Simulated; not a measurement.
**Magnetic state of AlFe3 from several starts**

A self-consistent run ends on one state, which hangs on the start. Several orders of AlFe3 are therefore started and their energies compared.

Method: LDA; plane-wave spin-polarised DFT, collinear, default PAW files, self-consistent single point.

**1. Starting point**

Symmetry: Fm-3m, No. 225, cubic system. Conventional cell: a = 5.774 Å, b = 5.774 Å, c = 5.774 Å, α = 90.00°, β = 90.00°, γ = 90.00°. Al has 8 Fe at 2.50 Å nearest. Nearest to Fe lie 8 Fe at 2.50 Å. Nearest to Fe lie 4 Al at 2.50 Å and 4 Fe at 2.50 Å. Farther neighbours are not listed.

**2. Start 1: ferro +++**

The density is converged from the given moments; the state reached depends on that start.

All moments start parallel, the simplest order.

input.yaml reads:

```yaml
crystal:
  lattice:
    - [0.0, 2.8871421494, 2.8871421494]
    - [2.8871421494, 0.0, 2.8871421494]
    - [2.8871421494, 2.8871421494, 0.0]
  atoms:
    - { symbol: Al, position: [0.0, 0.0, 0.0] }
    - { symbol: Fe, position: [0.5, 0.5, 0.5], spin: 2.8 }
    - { symbol: Fe, position: [0.25, 0.25, 0.25], spin: 2.8 }
    - { symbol: Fe, position: [0.75, 0.75, 0.75], spin: 2.8 }
magnetization:
  spin_polarized: true
kpoints:
  mp_grid: { grid: [14, 14, 14] }
hamiltonian:
  xc: lda
scf:
  occupations: { method: fermi_dirac, width: 0.1 }
  lower_state_search: "off"
checkpoint:
  write: ground.run
  compress: false
  write_wavefunctions: false
  write_every: 100000
```

Command:

```bash
$ dft run input.yaml --threads 2 --pin off --max-ram 5120MiB --backend cpu --events-out ev --progress --plain --runs-dir out
```

Numbers of over 12 decimals in the logs are rounded to 6 here.

Output:

```text
Engine: dft, aarch64-unknown-linux-gnu
Pseudopotentials: kind: paw
Pseudopotential: Al, paw, valence charge 3, recommended cutoff 420 eV (normal), Al.paw
Pseudopotential: Fe, paw, valence charge 16, recommended cutoff 420 eV (normal), Fe.paw
Functional definition: SPW92
  exchange = slater_x
  correlation = pw_c
Crystal: 4 atoms, lattice volume = 48.132 Å³
Basis set: ecut = 420 eV, 941 PW (Γ)
Bands: 36, of which v1, the nominal top of the filled ones, is band 26 counted from 1 (25 counted from 0)
Symmetry: 48 space group operations
Space group: Fm-3m (ITA 225), of the structure as read, at distance tolerance 3.6e-5 Å
Magnetic group: BNS 225.116 (UNI 1618), of the structure as read, at distance tolerance 3.6e-5 Å
k-points: 104 of 2744
Non-local potential: Al, projectors of the file, l = 0: 2, l = 1: 2, l = 2: 1
Non-local potential: Fe, projectors of the file, l = 0: 3, l = 1: 2, l = 2: 3, l = 3: 1
PAW form: soft (Blöchl's): semilocal exchange-correlation on the pseudo side does not see the compensation charge
PAW frozen core: Al, regenerated for the run's functional, and the local potential with it (the file was generated under x = pbe(κ = 0.804, μ = 0.219515), c = pbe(β = 0.066725))
PAW frozen core: Fe, regenerated for the run's functional, and the local potential with it (the file was generated under x = pbe(κ = 0.804, μ = 0.219515), c = pbe(β = 0.066725))
PAW one-centre angular grid: Al, 110 points (default); XC on 64 Gauss nodes
PAW one-centre angular grid: Fe, 590 points (default); XC on 64 Gauss nodes
Initial density: superposition of atomic densities (chi_scale 0.1, normalization cell)
Starting moments: Σ|m| = 8.4 μB on 3 of 4 sites
Initial wavefunctions: pseudopotential atomic-orbital guess
Functional: x = slater, c = lda
iter 1 solved again at ethr=1.63e-3 eV; its pass at ethr=3.10e-3 eV (dr2=8.33e-1 eV) is discarded
SCF iter   1: F=—  HF=-13773.299860 eV  |F-HF|=—  |Δ(HF+E_count)|=         —  Δρ=5.64e-2 (↑5.64e-2 ↓3.69e-2)  dr2=8.37e-1  dr2_m=7.12e-1  M=6.545 μB ∫|m|=6.806 μB  β_m=0.30  ethr=1.63e-3  ⟨swp⟩=1.1  Hψ=35113  notcnv=0
preconditioner: auto → Kerker (q_TF=auto, 2.755 Å⁻¹)  [metal: Δε(μ)=0.001 eV  Ē_g=7.410 eV  σ=0.100 eV  W_gap=0.00  n_scr=14 (ndim 8)  ℏωp=27.8 eV  f_vac=0.000  D(μ)=4.02/eV (n_scr^D=58)]
spin=Collinear: Kerker preconditioning applied to the charge; magnetization (m = ρ↑ − ρ↓) channel mixes plain (no charge-response kernel on spin).
SCF iter   2: F=—  HF=-13773.339246 eV  |F-HF|=—  |Δ(HF+E_count)|=   3.94e-2  Δρ=3.86e-2 (↑3.86e-2 ↓2.69e-2)  dr2=4.82e-1  dr2_m=3.75e-1  M=6.455 μB ∫|m|=6.762 μB  β_m=0.30  ethr=1.63e-3  ⟨swp⟩=2.0  Hψ=9373  notcnv=0
SCF iter   3: F=—  HF=-13773.366646 eV  |F-HF|=—  |Δ(HF+E_count)|=   2.74e-2  Δρ=3.16e-2 (↑2.95e-2 ↓3.16e-2)  dr2=4.50e-1  dr2_m=3.13e-1  M=6.278 μB ∫|m|=6.643 μB  β_m=0.30  ethr=9.44e-4  ⟨swp⟩=2.0  Hψ=10024  notcnv=0  defer=117
SCF iter   4: F=—  HF=-13773.302627 eV  |F-HF|=—  |Δ(HF+E_count)|=   6.40e-2  Δρ=2.02e-2 (↑2.02e-2 ↓1.80e-2)  dr2=1.21e-1  dr2_m=1.43e-1  M=6.259 μB ∫|m|=6.639 μB  β_m=0.30  ethr=8.82e-4  ⟨swp⟩=2.0  Hψ=9296  notcnv=0  defer=147
SCF iter   5: F=—  HF=-13773.310013 eV  |F-HF|=—  |Δ(HF+E_count)|=   7.39e-3  Δρ=1.70e-2 (↑1.41e-2 ↓1.70e-2)  dr2=1.16e-2  dr2_m=1.01e-1  M=6.190 μB ∫|m|=6.594 μB  β_m=0.30  ethr=2.38e-4  ⟨swp⟩=2.1  Hψ=13074  notcnv=0  defer=250
SCF iter   6: F=—  HF=-13773.319997 eV  |F-HF|=—  |Δ(HF+E_count)|=   9.98e-3  Δρ=1.49e-2 (↑1.19e-2 ↓1.49e-2)  dr2=7.34e-3  dr2_m=7.81e-2  M=6.120 μB ∫|m|=6.543 μB  β_m=0.30  ethr=2.28e-5  ⟨swp⟩=1.0  Hψ=7763  notcnv=0  defer=251
SCF iter   7: F=—  HF=-13773.328880 eV  |F-HF|=—  |Δ(HF+E_count)|=   8.88e-3  Δρ=1.12e-2 (↑1.12e-2 ↓1.05e-2)  dr2=3.22e-4  dr2_m=5.20e-2  M=6.078 μB ∫|m|=6.509 μB  β_m=0.30  ethr=1.44e-5  ⟨swp⟩=1.6  Hψ=10021  notcnv=0  defer=251
SCF iter   8: F=—  HF=-13773.336831 eV  |F-HF|=—  |Δ(HF+E_count)|=   7.95e-3  Δρ=9.54e-3 (↑9.35e-3 ↓9.54e-3)  dr2=1.61e-3  dr2_m=3.90e-2  M=6.034 μB ∫|m|=6.474 μB  β_m=0.30  ethr=6.31e-7  ⟨swp⟩=2.0  Hψ=12273  notcnv=0  defer=251
SCF iter   9: F=—  HF=-13773.341598 eV  |F-HF|=—  |Δ(HF+E_count)|=   4.77e-3  Δρ=7.79e-3 (↑7.79e-3 ↓7.28e-3)  dr2=3.99e-4  dr2_m=2.49e-2  M=6.007 μB ∫|m|=6.450 μB  β_m=0.30  ethr=6.31e-7  ⟨swp⟩=2.0  Hψ=12645  notcnv=0  defer=251
[...]
Mixer restart at iter 11: flushing history
spin-set hold released at iteration 11 (site moments contracting): the magnetisation degrees of freedom join the quasi-Newton model from the next iteration; the mixer history was flushed
SCF iter  12: F=—  HF=-13773.348325 eV  |F-HF|=—  |Δ(HF+E_count)|=   1.46e-3  Δρ=5.25e-3 (↑5.25e-3 ↓3.84e-3)  dr2=2.21e-3  dr2_m=8.70e-3  M=5.940 μB ∫|m|=6.387 μB  β_m=0.61  ethr=6.31e-7  ⟨swp⟩=2.0  Hψ=11230  notcnv=0  defer=251
SCF iter  13: F=—  HF=-13773.352915 eV  |F-HF|=—  |Δ(HF+E_count)|=   4.59e-3  Δρ=9.97e-3 (↑3.95e-3 ↓9.97e-3)  dr2=6.00e-2  dr2_m=1.22e-2  M=5.872 μB ∫|m|=6.328 μB  β_m=0.21  ethr=6.31e-7  ⟨swp⟩=2.1  Hψ=13542  notcnv=0  defer=251  recentre
SCF iter  14: F=—  HF=-13773.349764 eV  |F-HF|=—  |Δ(HF+E_count)|=   3.15e-3  Δρ=3.74e-3 (↑3.74e-3 ↓3.20e-3)  dr2=1.40e-4  dr2_m=5.27e-3  M=5.906 μB ∫|m|=6.353 μB  β_m=0.58  ethr=6.31e-7  ⟨swp⟩=2.1  Hψ=13375  notcnv=0  defer=251
SCF iter  15: F=—  HF=-13773.351608 eV  |F-HF|=—  |Δ(HF+E_count)|=   1.84e-3  Δρ=3.20e-4 (↑3.20e-4 ↓3.09e-4)  dr2=1.07e-4  dr2_m=5.19e-6  M=5.826 μB ∫|m|=6.265 μB  β_m=0.48  ethr=2.74e-7  ⟨swp⟩=2.7  Hψ=14261  notcnv=0  defer=251
SCF iter  16: F=—  HF=-13773.351591 eV  |F-HF|=—  |Δ(HF+E_count)|=   1.75e-5  Δρ=2.02e-4 (↑2.02e-4 ↓8.08e-5)  dr2=1.49e-5  dr2_m=5.47e-6  M=5.824 μB ∫|m|=6.261 μB  β_m=0.46  ethr=2.10e-7  ⟨swp⟩=2.5  Hψ=11822  notcnv=0  defer=251
SCF iter  17: F=—  HF=-13773.351588 eV  |F-HF|=—  |Δ(HF+E_count)|=   2.40e-6  Δρ=8.02e-5 (↑8.02e-5 ↓5.37e-5)  dr2=5.10e-6  dr2_m=5.39e-7  M=5.823 μB ∫|m|=6.260 μB  β_m=0.73  ethr=2.92e-8  ⟨swp⟩=1.7  Hψ=8473  notcnv=0  defer=251
SCF iter  18: F=—  HF=-13773.351589 eV  |F-HF|=—  |Δ(HF+E_count)|=   4.52e-7  Δρ=1.34e-5 (↑1.34e-5 ↓1.00e-5)  dr2=1.44e-7  dr2_m=1.65e-8  M=5.823 μB ∫|m|=6.259 μB  β_m=0.85  ethr=1.00e-8  ⟨swp⟩=1.5  Hψ=7769  notcnv=0  defer=251
SCF iter  19: F=—  HF=-13773.351589 eV  |F-HF|=—  |Δ(HF+E_count)|=   3.87e-8  Δρ=1.94e-5 (↑9.95e-6 ↓1.94e-5)  dr2=4.28e-7  dr2_m=1.13e-8  M=5.823 μB ∫|m|=6.259 μB  β_m=0.85  ethr=1.96e-10  ⟨swp⟩=2.0  Hψ=13720  notcnv=0
SCF iter  20: F=-13773.351589 eV  HF=-13773.351589 eV  |F-HF|=4.11e-10  |Δ(HF+E_count)|=   2.23e-8  Δρ=7.80e-7 (↑7.50e-7 ↓7.80e-7)  dr2=5.84e-10  dr2_m=1.10e-10  M=5.823 μB ∫|m|=6.259 μB  ethr=1.96e-10  ⟨swp⟩=1.0  Hψ=15534  notcnv=0
SCF 1 converged in 20 iterations: F = -13773.351589 eV  dr2 = 5.84e-10
  greatest PAW one-centre occupation: 1.003 electrons in one spin orbital (limit 2), on the Fe atom at site 1 (counted from 0), in its partial waves of l = 1
SCF converged after 20 iterations
Magnetization: 5.8229 μB (28.4114 up, 22.5886 down)
Absolute magnetization: 6.2592 μB (∫|ρ↑−ρ↓|, with the PAW one-centre terms)
Spin contamination: 0.1013 ħ² per cell (⟨S²⟩ above its minimum at these occupations)
Per-site moments (μB) at R_I (Å): [(-0.064756, 1.031390), (2.358898, 1.031390), (1.814885, 1.031390), (1.814885, 1.031390)]
Free energy (F): -13773.351589 eV
Harris-Foulkes:  -13773.351589 eV  (|F-HF|=4.11e-10)
Internal energy: -13773.220066 eV  (E = F + TS)
E sigma→0 (E₀):  -13773.285827 eV
Entropy (-TS):   -0.131523 eV (-32.881 meV/atom)
Fermi energy:    15.335880 eV
--- Per-component energies (eV) ---
  E_band       = -740.808008
  E_kinetic    = 1079.545224
  E_local      = -7479.871189  (includes V_loc(G=0)·N_el)
  E_nonlocal   = 678.784324
  E_hartree    = 3183.274882
  E_xc         = -391.372610
  E_vxc        = -484.863711  (∫ρ·V_xc dr)
  E_paw        = -4360.896210  (= ΣΔE_a)
  E_vpaw       = -900.957356  (= ΣTr[D̂ρ^β])
  E_aug_tail   = 0.002489  (compensation charges beyond the density's cutoff)
  E_ewald      = -6483.947300
  E_core_change = 1.260324  (= ΣΔE_core)
  E_smearing   = -0.131523  (= −TS)
  E_closure    = -0.000000  (closes the sum)
  Σ components = -13773.351589   (vs F -13773.351589, Δ=0.00e0)
```

Elapsed: 13 s, on 2 threads of Arm Neoverse V2, shared host; peak memory 0.48 GiB.

The column dr2 measures how far the density is from self-consistency, as an energy; F and HF (Harris–Foulkes) agree once it is small.

Site moment by atom:

```
atom  site moment (μB)
 Al1             -0.06
 Fe2              2.36
 Fe3              1.81
 Fe4              1.81
```

The run ends ferromagnetic, with moments up to 2.36 μB.

**3. Run 2 (ferri +−−)**

Opposed moments come next; the k mesh has the same density, so that energies compare.

input.yaml, the sections that differ from step 2:

```yaml
crystal:
  lattice:
    - [0.0, 2.8871421494, 2.8871421494]
    - [2.8871421494, 0.0, 2.8871421494]
    - [2.8871421494, 2.8871421494, 0.0]
  atoms:
    - { symbol: Al, position: [0.0, 0.0, 0.0] }
    - { symbol: Fe, position: [0.5, 0.5, 0.5], spin: 2.8 }
    - { symbol: Fe, position: [0.25, 0.25, 0.25], spin: -2.8 }
    - { symbol: Fe, position: [0.75, 0.75, 0.75], spin: -2.8 }
output:
  write_density: true
  write_potential: true
  elf: true
  volumetric_format: npy
# magnetization, kpoints, hamiltonian, scf, checkpoint: as in step 2
```

Output:

```text
[...]
Crystal: 4 atoms, lattice volume = 48.132 Å³
Basis set: ecut = 420 eV, 941 PW (Γ)
Bands: 36, of which v1, the nominal top of the filled ones, is band 26 counted from 1 (25 counted from 0)
Symmetry: 48 space group operations
[...]
k-points: 104 of 2744
[...]
Starting moments: Σ|m| = 8.4 μB on 3 of 4 sites
[...]
SCF iter   1: F=—  HF=-13772.493134 eV  |F-HF|=—  |Δ(HF+E_count)|=         —  Δρ=7.94e-2 (↑7.94e-2 ↓7.17e-2)  dr2=3.13e0  dr2_m=1.72e0  M=-1.030 μB ∫|m|=6.414 μB  β_m=0.30  ethr=3.10e-3  ⟨swp⟩=4.9  Hψ=26119  notcnv=0  defer=74
[...]
SCF iter  23: F=—  HF=-13773.084633 eV  |F-HF|=—  |Δ(HF+E_count)|=   1.59e-2  Δρ=2.97e-2 (↑2.97e-2 ↓2.41e-2)  dr2=2.27e-1  dr2_m=2.50e-1  M=2.913 μB ∫|m|=3.035 μB  β_m=0.30  ethr=3.11e-6  ⟨swp⟩=2.0  Hψ=11157  notcnv=0  defer=270
[...]
spin-set hold released at iteration 23 (site moments' squared step at or under half its running peak, from the soft ceiling on): the magnetisation degrees of freedom join the quasi-Newton model from the next iteration; the mixer history was flushed
SCF iter  24: F=—  HF=-13773.118048 eV  |F-HF|=—  |Δ(HF+E_count)|=   3.34e-2  Δρ=4.03e-2 (↑1.36e-2 ↓4.03e-2)  dr2=5.87e-1  dr2_m=2.42e-1  M=2.838 μB ∫|m|=2.956 μB  β_m=0.38  ethr=3.11e-6  ⟨swp⟩=2.8  Hψ=16114  notcnv=0  defer=273
[...]
SCF iter  46: F=-13773.351589 eV  HF=-13773.351589 eV  |F-HF|=1.55e-8  |Δ(HF+E_count)|=   5.59e-8  Δρ=3.66e-6 (↑3.66e-6 ↓3.30e-6)  dr2=2.34e-8  dr2_m=5.42e-10  M=5.823 μB ∫|m|=6.259 μB  ethr=1.96e-10  ⟨swp⟩=6.8  Hψ=23661  notcnv=0
SCF 1 converged in 46 iterations: F = -13773.351589 eV  dr2 = 2.34e-8
[...]
SCF converged after 46 iterations
Magnetization: 5.8228 μB (28.4114 up, 22.5886 down)
Absolute magnetization: 6.2592 μB (∫|ρ↑−ρ↓|, with the PAW one-centre terms)
[...]
Per-site moments (μB) at R_I (Å): [(-0.064758, 1.031390), (2.358911, 1.031390), (1.814868, 1.031390), (1.814868, 1.031390)]
Free energy (F): -13773.351589 eV
[...]
Internal energy: -13773.220066 eV  (E = F + TS)
E sigma→0 (E₀):  -13773.285827 eV
Entropy (-TS):   -0.131523 eV (-32.881 meV/atom)
Fermi energy:    15.335829 eV
[...]
--- Band table (eV; the first three rows and the last of 208) ---
  k-point 0 ↑: bands = [... 22 lower, 14.3718, 14.5487, 14.5487, 14.5487, 14.9074, 14.9074, 20.8884, 20.8884, ... 6 higher]
  k-point 1 ↑: bands = [... 22 lower, 14.3636, 14.4789, 14.5034, 14.5034, 14.9170, 14.9170, 19.8956, 20.5988, ... 6 higher]
  k-point 2 ↑: bands = [... 22 lower, 14.3127, 14.3127, 14.4173, 14.4173, 14.9266, 14.9266, 18.6523, 20.2690, ... 6 higher]
  k-point 103 ↓: bands = [... 22 lower, 15.1572, 15.6347, 16.3472, 16.4306, 16.5334, 16.5688, 17.1111, 17.1562, ... 6 higher]
```

The job ended after 31 s (2 threads; peak memory 0.5 GiB).

Site moment by atom:

```
atom  site moment (μB)
 Al1             -0.06
 Fe2              2.36
 Fe3              1.81
 Fe4              1.81
```

The run ends ferromagnetic, with moments up to 2.36 μB; some typed moments turned over.

Spin density in the ac plane of the conventional cell at fractional y = 0.000, with atoms of Al and Fe within 0.2 Å of it.

Ten even steps from '0' (0.0 e/Å³) to '9' (4.8 e/Å³), each cell a mean:
```
0000001472000000
0000000110000000
0000000000000000
0000000000000000
0000000000000000
0000000000000000
3100000000000002
9300000000000017
7200000000000014
1000000000000001
0000000000000000
0000000000000000
0000000000000000
0000000000000000
0000000231000000
0000001793000000
```
Columns run along a (5.8 Å), rows up along c (5.8 Å), edges of the conventional cell, whose origin can differ from the input's. Atoms in or near the plane, at fractional coordinates: Al at (0.00, 0.00), Al at (0.50, 0.50), Fe at (0.50, 0.00), Fe at (0.00, 0.50).

Valence density in the ac plane of the conventional cell at fractional y = 0.000, with atoms of Al and Fe within 0.2 Å of it. It is the smooth field of the valence electrons, not physical close to the nuclei.

Ten steps, logarithmic in the rise over the least value, from '0' (0 e/Å³) to '9' (28 e/Å³), each cell a mean:
```
0001115897310100
0011112554111110
1111111111111111
0111111111111110
1111111111111111
3211111001111113
7521110000111147
9731010000011159
9731010000011158
5411111000111125
1111111111111111
1111111001111111
1111111111111111
0111111332111110
0011114775211100
0001115997310100
```
Columns run along a (5.8 Å), rows up along c (5.8 Å), edges of the conventional cell, whose origin can differ from the input's. Atoms in or near the plane, at fractional coordinates: Al at (0.00, 0.00), Al at (0.50, 0.50), Fe at (0.50, 0.00), Fe at (0.00, 0.50).

ELF in the ac plane of the conventional cell at fractional y = 0.000, with atoms of Al and Fe within 0.2 Å of it. It is the smooth field of the valence electrons, not physical close to the nuclei.

Values, 16 rows by 16 columns, each cell a mean:
```
0.06 0.10 0.42 0.50 0.34 0.18 0.34 0.65 0.72 0.49 0.20 0.24 0.44 0.50 0.24 0.06
0.19 0.35 0.51 0.48 0.38 0.25 0.23 0.34 0.37 0.26 0.20 0.33 0.44 0.51 0.44 0.24
0.49 0.52 0.49 0.42 0.38 0.34 0.25 0.18 0.17 0.20 0.31 0.37 0.40 0.46 0.51 0.50
0.44 0.44 0.42 0.37 0.36 0.38 0.38 0.34 0.33 0.37 0.39 0.37 0.36 0.40 0.44 0.44
0.22 0.28 0.35 0.37 0.37 0.42 0.48 0.50 0.50 0.50 0.45 0.39 0.37 0.37 0.33 0.24
0.22 0.20 0.25 0.35 0.42 0.49 0.51 0.42 0.38 0.47 0.51 0.45 0.39 0.31 0.20 0.20
0.55 0.38 0.20 0.28 0.44 0.52 0.35 0.10 0.07 0.20 0.47 0.50 0.37 0.20 0.26 0.49
0.81 0.55 0.22 0.22 0.44 0.49 0.19 0.06 0.09 0.07 0.38 0.50 0.33 0.17 0.37 0.72
0.72 0.49 0.20 0.24 0.44 0.50 0.24 0.06 0.06 0.10 0.42 0.50 0.34 0.18 0.34 0.65
0.37 0.26 0.20 0.33 0.44 0.51 0.44 0.24 0.19 0.35 0.51 0.48 0.38 0.25 0.23 0.34
0.17 0.20 0.31 0.37 0.40 0.46 0.51 0.50 0.49 0.52 0.49 0.42 0.38 0.34 0.25 0.18
0.33 0.37 0.39 0.37 0.36 0.40 0.44 0.44 0.44 0.44 0.42 0.37 0.36 0.38 0.38 0.34
0.50 0.50 0.45 0.39 0.37 0.37 0.33 0.24 0.22 0.28 0.35 0.37 0.37 0.42 0.48 0.50
0.38 0.47 0.51 0.45 0.39 0.31 0.20 0.20 0.22 0.20 0.25 0.35 0.42 0.49 0.51 0.42
0.07 0.20 0.47 0.50 0.37 0.20 0.26 0.49 0.55 0.38 0.20 0.28 0.44 0.52 0.35 0.10
0.09 0.07 0.38 0.50 0.33 0.17 0.37 0.72 0.81 0.55 0.22 0.22 0.44 0.49 0.19 0.06
```
Columns run along a (5.8 Å), rows up along c (5.8 Å), edges of the conventional cell, whose origin can differ from the input's. Atoms in or near the plane, at fractional coordinates: Al at (0.00, 0.00), Al at (0.50, 0.50), Fe at (0.50, 0.00), Fe at (0.00, 0.50).

**4. Order 3, typed as antiferro q=(0,1/2,1/2) +−+−−+**

Wavevectors q are in fractions of the reciprocal vectors of the first cell as typed.

The cell is doubled to 8 atoms to hold this order.

input.yaml, the sections that differ from step 3:

```yaml
crystal:
  lattice:
    - [0.0, 2.8871421494, 2.8871421494]
    - [5.7742842988, 0.0, 5.7742842988]
    - [5.7742842988, 2.8871421494, 2.8871421494]
  atoms:
    - { symbol: Al, position: [0.0, 0.0, 0.0] }
    - { symbol: Al, position: [0.0, 0.5, 0.0] }
    - { symbol: Fe, position: [0.5, 0.0, 0.5], spin: 2.8 }
    - { symbol: Fe, position: [0.5, 0.5, 0.5], spin: -2.8 }
    - { symbol: Fe, position: [0.25, 0.0, 0.25], spin: 2.8 }
    - { symbol: Fe, position: [0.25, 0.5, 0.25], spin: -2.8 }
    - { symbol: Fe, position: [0.75, 0.0, 0.75], spin: -2.8 }
    - { symbol: Fe, position: [0.75, 0.5, 0.75], spin: 2.8 }
kpoints:
  mp_grid: { grid: [14, 7, 14] }
# magnetization, hamiltonian, scf, checkpoint: as in step 3
# output: removed
```

Output:

```text
[...]
Per-site moments (μB) at R_I (Å): [(0.00175936, 1.031390), (-0.00175936, 1.031390), (2.304975, 1.031390), (-2.304975, 1.031390), (1.270814, 1.031390), (-1.270814, 1.031390), (-1.270814, 1.031390), (1.270814, 1.031390)]
Free energy (F): -27546.186640 eV
[...]
Internal energy: -27545.857420 eV  (E = F + TS)
E sigma→0 (E₀):  -27546.022030 eV
Entropy (-TS):   -0.329220 eV (-41.153 meV/atom)
Fermi energy:    15.454703 eV
[...]
[key lines of the parts left out:]
SCF converged after 22 iterations
Magnetization: 0.0000 μB (51.0000 up, 51.0000 down)
```

Wall time 91 s (2 threads); peak memory 1.2 GiB; 3 min of CPU time.

Site moment by atom:

| atom | site moment (μB) |
| --- | --- |
| Al1 | 0.00 |
| Al2 | 0.00 |
| Fe3 | 2.30 |
| Fe4 | -2.30 |
| Fe5 | 1.27 |
| Fe6 | -1.27 |
| Fe7 | -1.27 |
| Fe8 | 1.27 |

The run ends antiferromagnetic, with moments up to 2.30 μB, 64.6 meV an atom above the first run in free energy.

(Continued in part 2 of 2.)

[Logs and program files are shortened in this print: banners, set-up blocks, solver, clock and traceback lines can be left out without a mark of their own.]

[Logs are printed without paths, hosts, clocks, repeated set-up lines and the standing remarks that a program may print on its own settings, such as how far it seeks lower states.]

[Hosts, paths, dates, database ids (printed as entryN), source tags and the programs' standing remarks are cut or masked in the printed files.]

[Where a cell is said to come from a database of computed structures, the database is the Materials Project.]
